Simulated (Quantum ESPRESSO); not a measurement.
## Ag (Silver): heat capacity C_V against temperature, fitted and tested on a withheld row

System: Ag (Silver), 1 Ag in the cell, space group Fm-3m. Cell as run: a = 2.867, b = 2.867, c = 2.867 Å, angles 60.0, 60.0, 60.0°, 1 atoms. From the study “Ag (Silver): electron-phonon coupling”.

Method: DFT PBEsol, scalar-relativistic, plane waves, PseudoDojo norm-conserving pseudopotentials (Quantum ESPRESSO 7.5). Settings shared by all rows: cutoff 82 Ry, 16×16×16 k-mesh, Marzari-Vanderbilt occupations, smearing width 0.02 Ry, 4×4×4 q-mesh, acoustic sum rule “crystal”, DOS mesh 19×19×19. These are harmonic frequencies at zero temperature: anharmonic shifts and linewidths and thermal expansion are left out.

Harmonic thermodynamic functions per atom, summed over the density of states scaled to three modes an atom; melting is ignored.

The table, with one value held back:

```
temperature (K)  heat capacity C_V (J/mol-atom/K)
              0                              0.00
             50                             11.69
            100                             19.94
            200                             23.52
            300                                 ?
            400                             24.57
            500                             24.71
            600                             24.78
            700                             24.82
            800                             24.85
            900                             24.87
           1000                             24.88
```

**Question.** Choose a law, fit it, and give the withheld heat capacity C_V (temperature = 300 K).

**Law.** At high temperature the harmonic heat capacity approaches 3R as C_V = 3R (1 − Θ²/20T² + b/T⁴), a parabola in 1/T², with Θ the second-moment Debye temperature. Only rows above 0.85 × 3R are used. In symbols, C_V = c0 + c1 w + c2 w², w = 10⁴/T², with heat capacity C_V in J/mol-atom/K.

**Fit.** Least squares on 8 rows gives c0 = 24.9429, c1 = -5.98 and c2 = 1.153.

```
temperature (K)         w  computed     fit  computed − fit
            200      0.25     23.52  23.520           0.000
            400    0.0625     24.57  24.574          -0.004
            500      0.04     24.71  24.706           0.004
            600  0.027778     24.78  24.778           0.002
            700  0.020408     24.82  24.821          -0.001
            800  0.015625     24.85  24.850           0.000
            900  0.012346     24.87  24.869           0.001
           1000      0.01     24.88  24.883          -0.003
```

The intercept, 24.94, stands against 3R = 24.94 J/(mol K). From the linear term, Θ = √(−20 × 10⁴ c1 / c0) = 219 K.

**Prediction.** At temperature = 300 K, w = 0.11111, so the law predicts 24.293 J/mol-atom/K. The computed value is 24.29 J/mol-atom/K, within one unit of its last digit of the prediction. The row lies between fitted rows, so this is an interpolation. The miss is of the size of the rounding of the printed values.

Wall times in the study that this comes from, which may hold more runs than are used here (PBEsol, Ag, 1 atom, k-mesh 16×16×16, cutoff 82 Ry, q-mesh 4×4×4), on shared hosts:

| program | run | hardware | wall time |
| --- | --- | --- | --- |
| Quantum ESPRESSO's ph.x | phonons by linear response | 4 MPI ranks of Arm Neoverse V1 | 54 min |
| Quantum ESPRESSO's matdyn.x | phonon density of states, Eliashberg function | 1 thread of Arm Neoverse V1 | 25 s |

Each time is that of one step. Some steps read the files of earlier runs, which need not all be listed here.

[Host names and launcher messages were left out of these logs when they were recorded.]

[Logs are printed without paths, hosts, clocks, repeated set-up lines and the standing remarks that a program may print on its own settings, such as how far it seeks lower states.]

[Hosts, paths, dates, database ids (printed as entryN), source tags and the programs' standing remarks are cut or masked in the printed files.]
